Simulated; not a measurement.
**Optical spectrum of MgI2, level by level**

Aim: to see which settings the spectrum of MgI2 depends on, and what each costs.

Program: an electronic-structure code. Level of theory: DFT, PBE, plane-wave PAW, default files, scalar-relativistic, independent-particle optical response without local fields. Results are calculated unless marked as measured.

Report form: the programs' logs are mostly left out.

In doubt: masses and optical values from hybrid runs of this build are listed as unsure, which bears on optical spectra.

**1. The starting structure**

The cell holds 3 atoms: 2 I and 1 Mg. Cell: a = 4.140 Å, b = 4.140 Å, c = 30.680 Å, α = 90.0°, β = 90.0°, γ = 120.0°. It derives from MgI2. One layer cut from layered MgI2. Vacuum lies along c. The height across the vacuum is the one that the program set for its solve, not the one typed.

Structure file:

```cif
data_structure
_symmetry_space_group_name_H-M 'P 1'
_symmetry_Int_Tables_number 1
_cell_length_a 4.1400
_cell_length_b 4.1400
_cell_length_c 30.6800
_cell_angle_alpha 90.000
_cell_angle_beta 90.000
_cell_angle_gamma 120.000
_cell_volume 455.39
loop_
_atom_site_label
_atom_site_type_symbol
_atom_site_fract_x
_atom_site_fract_y
_atom_site_fract_z
_atom_site_occupancy
I1 I 0.00000 0.00000 0.37288 1
I2 I 0.66667 0.33333 0.26076 1
Mg3 Mg 0.33333 0.66667 0.31682 1
```

**2. Relaxation**

Spectra hang on bond lengths, so the cell is first brought to its minimum.

This step: DFT, PBE, plane-wave PAW, default files, scalar-relativistic, relaxation.

The input, input.yaml:

```yaml
crystal:
  lattice:
    - [4.14, 0.0, 0.0]
    - [-2.07, 3.58534517, 0.0]
    - [0.0, 0.0, 19.44]
  atoms:
    - { symbol: I, position: [0.0, 0.0, 0.58847737] }
    - { symbol: I, position: [0.66666667, 0.33333333, 0.41152263] }
    - { symbol: Mg, position: [0.33333333, 0.66666667, 0.5] }
  periodic: [true, true, false]
kpoints:
  mp_grid: { grid: [8, 8, 1] }
scf:
  occupations: { method: fermi_dirac, width: 0.05 }
hamiltonian:
  xc: pbe
  pseudopotentials: { kind: paw }
output:
  forces: true
  stress: true
relax:
  f_tol: 0.02
  max_steps: 50
  cell: {}
```

Started as:

```bash
$ dft run input.yaml --threads 4 --pin off --max-ram 8192MiB --backend cpu --events-out ev --progress --plain --runs-dir out
```

Run time: 7.8 s. Hardware: 4 threads of Arm Neoverse V2, shared host; peak memory 0.76 GiB.

With the open boundary the program solves in a cell lengthened to 30.7 Å along the normal; volumes below are of that cell.

Step by step:

```csv
step,energy less that of the first step (eV),largest force component (eV/Å),volume (Å³)
1,0.0000,0.1154,455.39
2,-0.0075,0.1176,464.48
3,-0.0102,0.0377,464.99
4,-0.0114,0.0011,468.71
5*,-0.0116,0.0011,468.71
```

Relaxation steps marked * repeat the geometry before them on a plane-wave basis chosen anew for their cell, so energy and pressure can jump there.

Forces are held to the 12 operations that the run works with; a distortion that breaks them can't arise in this run.

```csv
cell as run,before,after,change
a (Å),4.140,4.200,+1.5 %
b (Å),4.140,4.200,+1.5 %
```

The atoms that moved most (Å, along periodic axes as changes of fractional coordinates times the final cell, across vacuum about the mean position):

```csv
atom,dx,dy,dz,length
I1,0.000,0.000,-0.044,0.044
I2,0.000,0.000,0.044,0.044
```

Final coordinates:

```cif
data_structure
_symmetry_space_group_name_H-M 'P 1'
_symmetry_Int_Tables_number 1
_cell_length_a 4.2001
_cell_length_b 4.2001
_cell_length_c 30.6800
_cell_angle_alpha 90.000
_cell_angle_beta 90.000
_cell_angle_gamma 120.000
_cell_volume 468.71
loop_
_atom_site_label
_atom_site_type_symbol
_atom_site_fract_x
_atom_site_fract_y
_atom_site_fract_z
_atom_site_occupancy
I1 I 0.00000 0.00000 0.37144 1
I2 I 0.66667 0.33333 0.26220 1
Mg3 Mg 0.33333 0.66667 0.31682 1
```

The relaxation ends with a largest force component of 0.0011 eV/Å.

**3. Spectrum**

The spectrum is a sum over vertical transitions between filled and empty bands at the fixed density, so many empty bands are needed.

This step: DFT, PBE, plane-wave PAW, default files, scalar-relativistic, independent-particle optical response without local fields.

The input, input.yaml:

```yaml
crystal:
  lattice:
    - [4.2000923368, 0.0, 0.0]
    - [-2.1000461684, 3.6373866619, 0.0]
    - [0.0, 0.0, 18.35]
  atoms:
    - { symbol: I, position: [0.0, 0.0, 0.5913148473] }
    - { symbol: I, position: [0.6666666667, 0.3333333333, 0.4086851527] }
    - { symbol: Mg, position: [0.3333333333, 0.6666666667, 0.5] }
kpoints:
  mp_grid: { grid: [7, 7, 1] }
scf:
  occupations: { method: fixed }
hamiltonian:
  xc: pbe
  pseudopotentials: { kind: paw }
output:
  optics:
    e_range: [0, 12]
    de: 0.05
    sigma: 0.05
    nscf_kmesh: { grid: [15, 15, 1] }
    bands: { spectra_wanted_up_to: 12 }
```

Wall time 28 s (4 threads); peak memory 1.1 GiB.

This step gave:

| Quantity | Value |
| --- | --- |
| static polarisability along x | 2.118 Å |
| onset (0.5 % absorbance, or the direct gap if higher) | 3.996 eV |
| strongest absorbance peak | 7.306 eV |
| peak absorbance | 22.81 % |
| least direct gap on the mesh | 3.996 eV |
| bands summed | 58 |
| spectra valid up to | 16.55 eV |
| program's estimate of the k-sum error in Im epsilon | 0.17 % |
| electrons in the f-sum | 17.58 |

The absorbance of the free sheet, E ∥ x or y has structure finer than the step of the table below, so its rows give means over 0.25 eV, whole bins alone (the curve runs from 0 to 12 eV). Peaks (eV: height): 5.300: 17.9, 5.900: 21.2, 6.450: 17.7, 7.300: 22.8, 8.000: 18.2.

The absorbance of the free sheet, E ∥ x or y by photon energy; means over each step:

```csv
photon energy (eV),"absorbance of the free sheet, E ∥ x or y (%)"
3.75,5.0e-4
4.00,1.44
4.25,2.68
4.50,3.05
4.75,6.45
5.00,12.1
5.25,15.5
5.50,9.83
5.75,13.4
6.00,18.0
6.25,13.9
6.50,16.4
6.75,15.6
7.00,17.2
7.25,21.3
7.50,15.9
7.75,14.6
8.00,17.0
8.25,13.9
8.50,11.3
8.75,9.24
9.00,7.30
9.25,5.85
9.50,6.19
9.75,6.74
10.00,6.87
10.25,7.01
10.50,6.45
10.75,6.89
11.00,5.19
11.25,4.69
11.50,4.10
11.75,3.63
```

**4. PBE on a coarse mesh, 6×6×1**

To tell the functional's effect from that of the sum over k, the base functional is repeated as a sum at the points of a coarse mesh.

input.yaml, the sections that differ from step 3:

```yaml
kpoints:
  mp_grid: { grid: [4, 4, 1] }
scf:
  occupations: { method: fixed }
  n_extra_bands: 16
output:
  optics:
    e_range: [0, 12]
    de: 0.05
    sigma: 0.15
    nscf_kmesh: { grid: [6, 6, 1] }
    kdotp_interpolation: "off"
    bands: scf
# crystal, hamiltonian: as in step 3
```

Run time: 2.6 s. Hardware: 4 threads; peak memory 0.48 GiB; 8.1 s of CPU time.

Numbers from this step:

```
static polarisability along x : 2.035 Å
least direct gap on the mesh  : 3.992 eV
bands summed                  : 38
spectra valid up to           : 10.57 eV
electrons in the f-sum        : 14.42
```

The sum runs over mesh points 0.29 Å⁻¹ apart with no interpolation, so peaks are partly noise of the mesh and static values carry its error.

The runs together. Table of absorbance of the free sheet by photon energy; read off at these points:

```csv
photon energy (eV),base run (%),"PBE on a coarse mesh, 6×6×1 (%)"
3.500,0,8.6e-5
3.750,0,0.322
4.000,1.58,4.47
4.250,2.57,0.287
4.500,3.06,1.07
4.750,5.62,10.7
5.000,12.3,16.1
5.250,17.8,11.8
5.300,17.9,8.69
5.500,8.77,9.58
5.750,12.0,14.0
5.900,21.2,22.2
5.950,20.0,22.5
6.000,17.8,21.2
6.250,13.0,8.05
6.450,17.7,11.2
6.500,16.0,11.5
6.750,14.7,16.7
7.000,17.8,16.7
7.250,21.5,22.6
7.300,22.8,23.6
7.500,15.2,17.1
7.750,13.7,14.0
8.000,18.2,22.1
8.250,14.2,13.1
8.500,11.4,10.2
8.750,9.38,10.4
9.000,7.18,5.50
9.250,5.70,5.81
9.500,5.92,7.10
9.750,6.83,6.78
10.000,6.93,5.22
10.250,6.77,4.58
10.500,6.06,5.82
10.750,6.67,-
11.000,4.77,-
11.250,4.89,-
11.500,4.09,-
11.750,3.77,-
12.000,3.52,-
```

The static polarisability goes from 2.12 to 2.04 Å and the least direct gap hardly moves (3.996 to 3.992 eV), in 9.1 % of the base run's time. The lines are 0.15 eV wide here and 0.05 eV there, which moves peaks by itself.

**5. Hybrid HSE06**

With a share of exact exchange the empty bands move up; the electron-hole attraction is still left out at this level.

This step: DFT, HSE06, plane-wave PAW, default files, scalar-relativistic, independent-particle optical response without local fields.

input.yaml, as its differences from that of step 4:

```diff
@@ -15,3 +15,3 @@
 hamiltonian:
-  xc: pbe
+  xc: hse06
   pseudopotentials: { kind: paw }
@@ -23,3 +23,2 @@
     nscf_kmesh: { grid: [6, 6, 1] }
-    kdotp_interpolation: "off"
     bands: scf
```

Elapsed: 5.9 min, on 4 threads; peak memory 2 GiB; 23 min of CPU time.

Numbers from this step:

- static polarisability along x: 1.621 Å
- least direct gap on the mesh: 5.014 eV
- spectra valid up to: 8.914 eV
- electrons in the f-sum: 15.64

The sum runs over mesh points 0.29 Å⁻¹ apart with no interpolation, so peaks are partly noise of the mesh and static values carry its error.

The runs together. The absorbance of the free sheet by photon energy; read off at these points:

```csv
photon energy (eV),yardstick (%),hybrid HSE06 (%)
3.50,8.6e-5,0
4.00,4.47,0
4.50,1.07,3.2e-5
5.00,16.1,4.34
5.10,18.6,3.27
5.50,9.58,0.468
6.00,21.2,13.4
6.50,11.5,9.55
6.90,18.0,19.2
7.00,16.7,20.0
7.30,23.6,9.40
7.50,17.1,13.6
8.00,22.1,18.6
8.35,10.6,26.3
8.50,10.2,19.2
9.00,5.50,-
9.50,7.10,-
10.00,5.22,-
10.50,5.82,-
```

Against “PBE on a coarse mesh, 6×6×1”: The static polarisability goes from 2.04 to 1.62 Å and the least direct gap goes from 3.99 to 5.01 eV, at 137 times that run's time.

**6. Spin-orbit coupling**

Does spin-orbit coupling matter here? It needs spinor wave functions, so it costs several times more.

This step: DFT, PBE, plane-wave PAW, default files, with spin-orbit coupling, independent-particle optical response without local fields.

The input, input.yaml:

```yaml
crystal:
  lattice:
    - [4.2000923368, 0.0, 0.0]
    - [-2.1000461684, 3.6373866619, 0.0]
    - [0.0, 0.0, 18.35]
  atoms:
    - { symbol: I, position: [0.0, 0.0, 0.5913148473] }
    - { symbol: I, position: [0.6666666667, 0.3333333333, 0.4086851527] }
    - { symbol: Mg, position: [0.3333333333, 0.6666666667, 0.5] }
kpoints:
  mp_grid: { grid: [7, 7, 1] }
scf:
  occupations: { method: fixed }
hamiltonian:
  xc: pbe
  pseudopotentials: { kind: paw_fr }
magnetization:
  noncollinear: true
  spin_orbit: true
output:
  optics:
    e_range: [0, 12]
    de: 0.05
    sigma: 0.05
    nscf_kmesh: { grid: [15, 15, 1] }
    bands: { spectra_wanted_up_to: 12 }
```

Elapsed: 5.2 min, on 4 threads; peak memory 2.5 GiB; 19 min of CPU time.

Numbers from this step:

| Property | Result |
| --- | --- |
| static polarisability along x | 2.139 Å |
| onset (0.5 % absorbance, or the direct gap if higher) | 3.649 eV |
| strongest absorbance peak | 6.996 eV |
| peak absorbance | 21.55 % |
| least direct gap on the mesh | 3.649 eV |
| bands summed | 117 |
| spectra valid up to | 16.95 eV |
| program's estimate of the k-sum error in Im epsilon | 0.14 % |
| electrons in the f-sum | 17.63 |

The absorbance of the free sheet has structure finer than the step of the table below, so its rows give means over 0.5 eV, whole bins alone (the curve runs from 0 to 12 eV). Peaks (eV: height): base run 5.30: 17.9, 5.90: 21.2, 6.45: 17.7, 7.30: 22.8, 8.00: 18.2; spin-orbit coupling 5.20: 14.0, 5.65: 18.6, 6.20: 15.5, 7.00: 21.5, 7.50: 20.4.

The runs together. Table of absorbance of the free sheet by photon energy; means over each step:

```csv
photon energy (eV),base run (%),spin-orbit coupling (%)
3.0,0,0
3.5,0,0.279
4.0,1.38,1.90
4.5,3.17,5.07
5.0,12.1,11.1
5.5,11.6,13.5
6.0,16.4,13.7
6.5,15.7,15.4
7.0,17.6,18.0
7.5,16.9,16.9
8.0,15.9,13.9
8.5,11.5,11.2
9.0,7.37,8.08
9.5,6.28,6.80
10.0,6.97,7.40
10.5,6.59,6.28
11.0,5.46,5.30
11.5,4.13,4.53
```

The static polarisability goes from 2.12 to 2.14 Å, the least direct gap goes from 4.00 to 3.65 eV, the onset goes from 4.00 to 3.65 eV and the strongest peak goes from 7.31 to 7.00 eV, at 11 times the base run's time.

**7. One more variant**

In this try the input is made faulty on purpose, to show what that does.

This step: DFT, PBE, plane-wave PAW, default files, scalar-relativistic, independent-particle optical response without local fields.

input.yaml, the sections that differ from step 6:

```yaml
scf:
  occupations: { method: fixed }
  max_iter: 60
hamiltonian:
  xc: pbe
  pseudopotentials: { kind: paw }
output:
  optics:
    e_range: [0, 12]
    de: 0.05
    sigma: 0.05
    nscf_kmesh: { grid: [1, 1, 1] }
    bands: { spectra_wanted_up_to: 12 }
    kdotp_interpolation: "off"
# crystal, kpoints: as in step 6
# magnetization: removed
```

Elapsed: 2.7 s, on 4 threads; peak memory 0.53 GiB; 8.3 s of CPU time.

The run finished. A setting was moved off its sound value on purpose, so it serves as a test and not as the result.

The fault put into the input: one k-point with the interpolation off (output.optics.kdotp_interpolation = "off" and output.optics.nscf_kmesh.grid = [1, 1, 1]).

The cure is to go back to the base run's input.

The static polarisability goes from 2.12 to 6.38 Å and the least direct gap stays at 4.00 eV, in 9.5 % of the base run's time.

The runs together. The absorbance of the free sheet by photon energy; read off at these points:

```csv
photon energy (eV),sound run (%),this run (%)
3.750,0,0
4.000,1.58,40.6
4.250,2.57,0
4.500,3.06,0
4.750,5.62,0
5.000,12.3,0.00123
5.250,17.8,19.3
5.300,17.9,0.967
5.500,8.77,0
5.750,12.0,0
5.900,21.2,0.00123
6.000,17.8,8.50
6.250,13.0,2.3e-4
6.450,17.7,2.05
6.500,16.0,0.141
6.750,14.7,0
7.000,17.8,42.4
7.250,21.5,0.0273
7.300,22.8,6.2e-5
7.500,15.2,0
7.750,13.7,0
8.000,18.2,0.0266
8.150,13.7,43.3
8.250,14.2,6.25
8.500,11.4,-
8.750,9.38,-
9.000,7.18,-
9.250,5.70,-
9.500,5.92,-
9.750,6.83,-
10.000,6.93,-
10.250,6.77,-
10.500,6.06,-
10.750,6.67,-
11.000,4.77,-
11.250,4.89,-
11.500,4.09,-
11.750,3.77,-
12.000,3.52,-
```

**8. Settings drawn wide**

Against step 3, at the same geometry, the functional and the symmetry setting change.

A run with unusual but legal settings.

This step: DFT, RPBE, plane-wave PAW, default files, scalar-relativistic, independent-particle optical response without local fields.

input.yaml, as its differences from that of step 7:

```diff
@@ -9,2 +9,3 @@
     - { symbol: Mg, position: [0.3333333333, 0.6666666667, 0.5] }
+  symmetry: { detect: false }
 kpoints:
@@ -13,5 +14,4 @@
   occupations: { method: fixed }
-  max_iter: 60
 hamiltonian:
-  xc: pbe
+  xc: rpbe
   pseudopotentials: { kind: paw }
@@ -22,4 +22,3 @@
     sigma: 0.05
-    nscf_kmesh: { grid: [1, 1, 1] }
+    nscf_kmesh: { grid: [15, 15, 1] }
     bands: { spectra_wanted_up_to: 12 }
-    kdotp_interpolation: "off"
```

Total energies of two functionals don't compare.

It took 2.3 min on 4 threads; peak memory 2.8 GiB.

Read-outs, printed or worked out from the files:

| Item | Value |
| --- | --- |
| static polarisability along x | 2.045 Å |
| onset (0.5 % absorbance, or the direct gap if higher) | 4.125 eV |
| strongest absorbance peak | 7.365 eV |
| peak absorbance | 23.02 % |
| least direct gap on the mesh | 4.125 eV |
| bands summed | 58 |
| spectra valid up to | 16.49 eV |
| program's estimate of the k-sum error in Im epsilon | 0.17 % |
| electrons in the f-sum | 17.55 |

The absorbance of the free sheet has structure finer than the step of the table below, so its rows give means over 0.25 eV, whole bins alone (the curve runs from 0 to 12 eV). Peaks (eV: height): base run 5.300: 17.9, 5.900: 21.2, 6.450: 17.7, 7.300: 22.8, 8.000: 18.2; settings drawn wide 5.400: 18.1, 6.000: 20.2, 6.550: 18.0, 7.350: 22.9, 8.050: 19.1, 10.150: 8.42.

The runs together. The absorbance of the free sheet by photon energy; means over each step:

```csv
photon energy (eV),base run (%),settings drawn wide (%)
3.75,5.0e-4,0
4.00,1.44,0.217
4.25,2.68,2.43
4.50,3.05,2.81
4.75,6.45,3.53
5.00,12.1,10.3
5.25,15.5,13.9
5.50,9.83,12.7
5.75,13.4,10.7
6.00,18.0,17.8
6.25,13.9,14.2
6.50,16.4,16.8
6.75,15.6,15.7
7.00,17.2,16.8
7.25,21.3,20.4
7.50,15.9,17.1
7.75,14.6,14.8
8.00,17.0,17.8
8.25,13.9,14.9
8.50,11.3,12.5
8.75,9.24,9.67
9.00,7.30,7.72
9.25,5.85,5.98
9.50,6.19,5.93
9.75,6.74,7.01
10.00,6.87,6.95
10.25,7.01,7.32
10.50,6.45,6.70
10.75,6.89,7.20
11.00,5.19,5.27
11.25,4.69,5.00
11.50,4.10,4.20
11.75,3.63,3.76
```

The static polarisability goes from 2.12 to 2.05 Å, the least direct gap goes from 4.00 to 4.13 eV, the onset goes from 4.00 to 4.13 eV and the strongest peak goes from 7.31 to 7.37 eV, at 4.9 times the base run's time.

**9. Cost and result**

Missteps, static runs and runs along another axis are left out of this table.

Times are for 4 threads of Arm Neoverse V2, shared host. Results by setting:

```csv
no.,run,static polarisability along x (Å),least direct gap on the mesh (eV),time,memory (GiB)
1,spectrum,2.118,3.996,28 s,1.1
2,"PBE on a coarse mesh, 6×6×1 (k not converged)",2.035,3.992,2.6 s,0.48
3,hybrid HSE06 (k not converged),1.621,5.014,5.9 min,2.0
4,spin-orbit coupling,2.139,3.649,5.2 min,2.5
5,settings drawn wide,2.045,4.125,2.3 min,2.8
```

**10. What came out**

| Property | Result |
| --- | --- |
| static polarisability along x | 2.12 Å |
| onset (0.5 % absorbance, or the direct gap if higher) | 4.00 eV |
| strongest absorbance peak | 7.31 eV |
| peak absorbance | 22.8 % |

What this shows: The static polarisability, missteps apart, moves most in “hybrid HSE06, against PBE on a coarse mesh, 6×6×1” (-20 %), “PBE on a coarse mesh, 6×6×1” (-4 %) and “settings drawn wide” (-3 %). It changes by under 1 % in “spin-orbit coupling”. In the base run the highest peak of the absorbance is 22.8 % of normally incident light, at 7.31 eV (E ∥ x, up to 12 eV). Across the runs of step 9 the static polarisability along x runs from 1.62 Å (hybrid HSE06 (k not converged)) to 2.14 Å (spin-orbit coupling), while the wall time spans a factor of 137. Excitons and phonon-assisted transitions are missing, and so are local fields; PBE gaps are as a rule too small, which pulls the onset down and the polarisability up. In the base run ε includes the program's bounded estimate of what the bands above those summed add. Spin-orbit coupling is left out of the base run although heavy atoms are present. In the base run the cell is 18.4 Å high, and the in-plane polarisability is (ε − 1) times that height over 4π; a run in another cell uses its own height.

[Logs are printed without paths, hosts, clocks, repeated set-up lines and the standing remarks that a program may print on its own settings, such as how far it seeks lower states.]

[Hosts, paths, dates, database ids (printed as entryN), source tags and the programs' standing remarks are cut or masked in the printed files.]
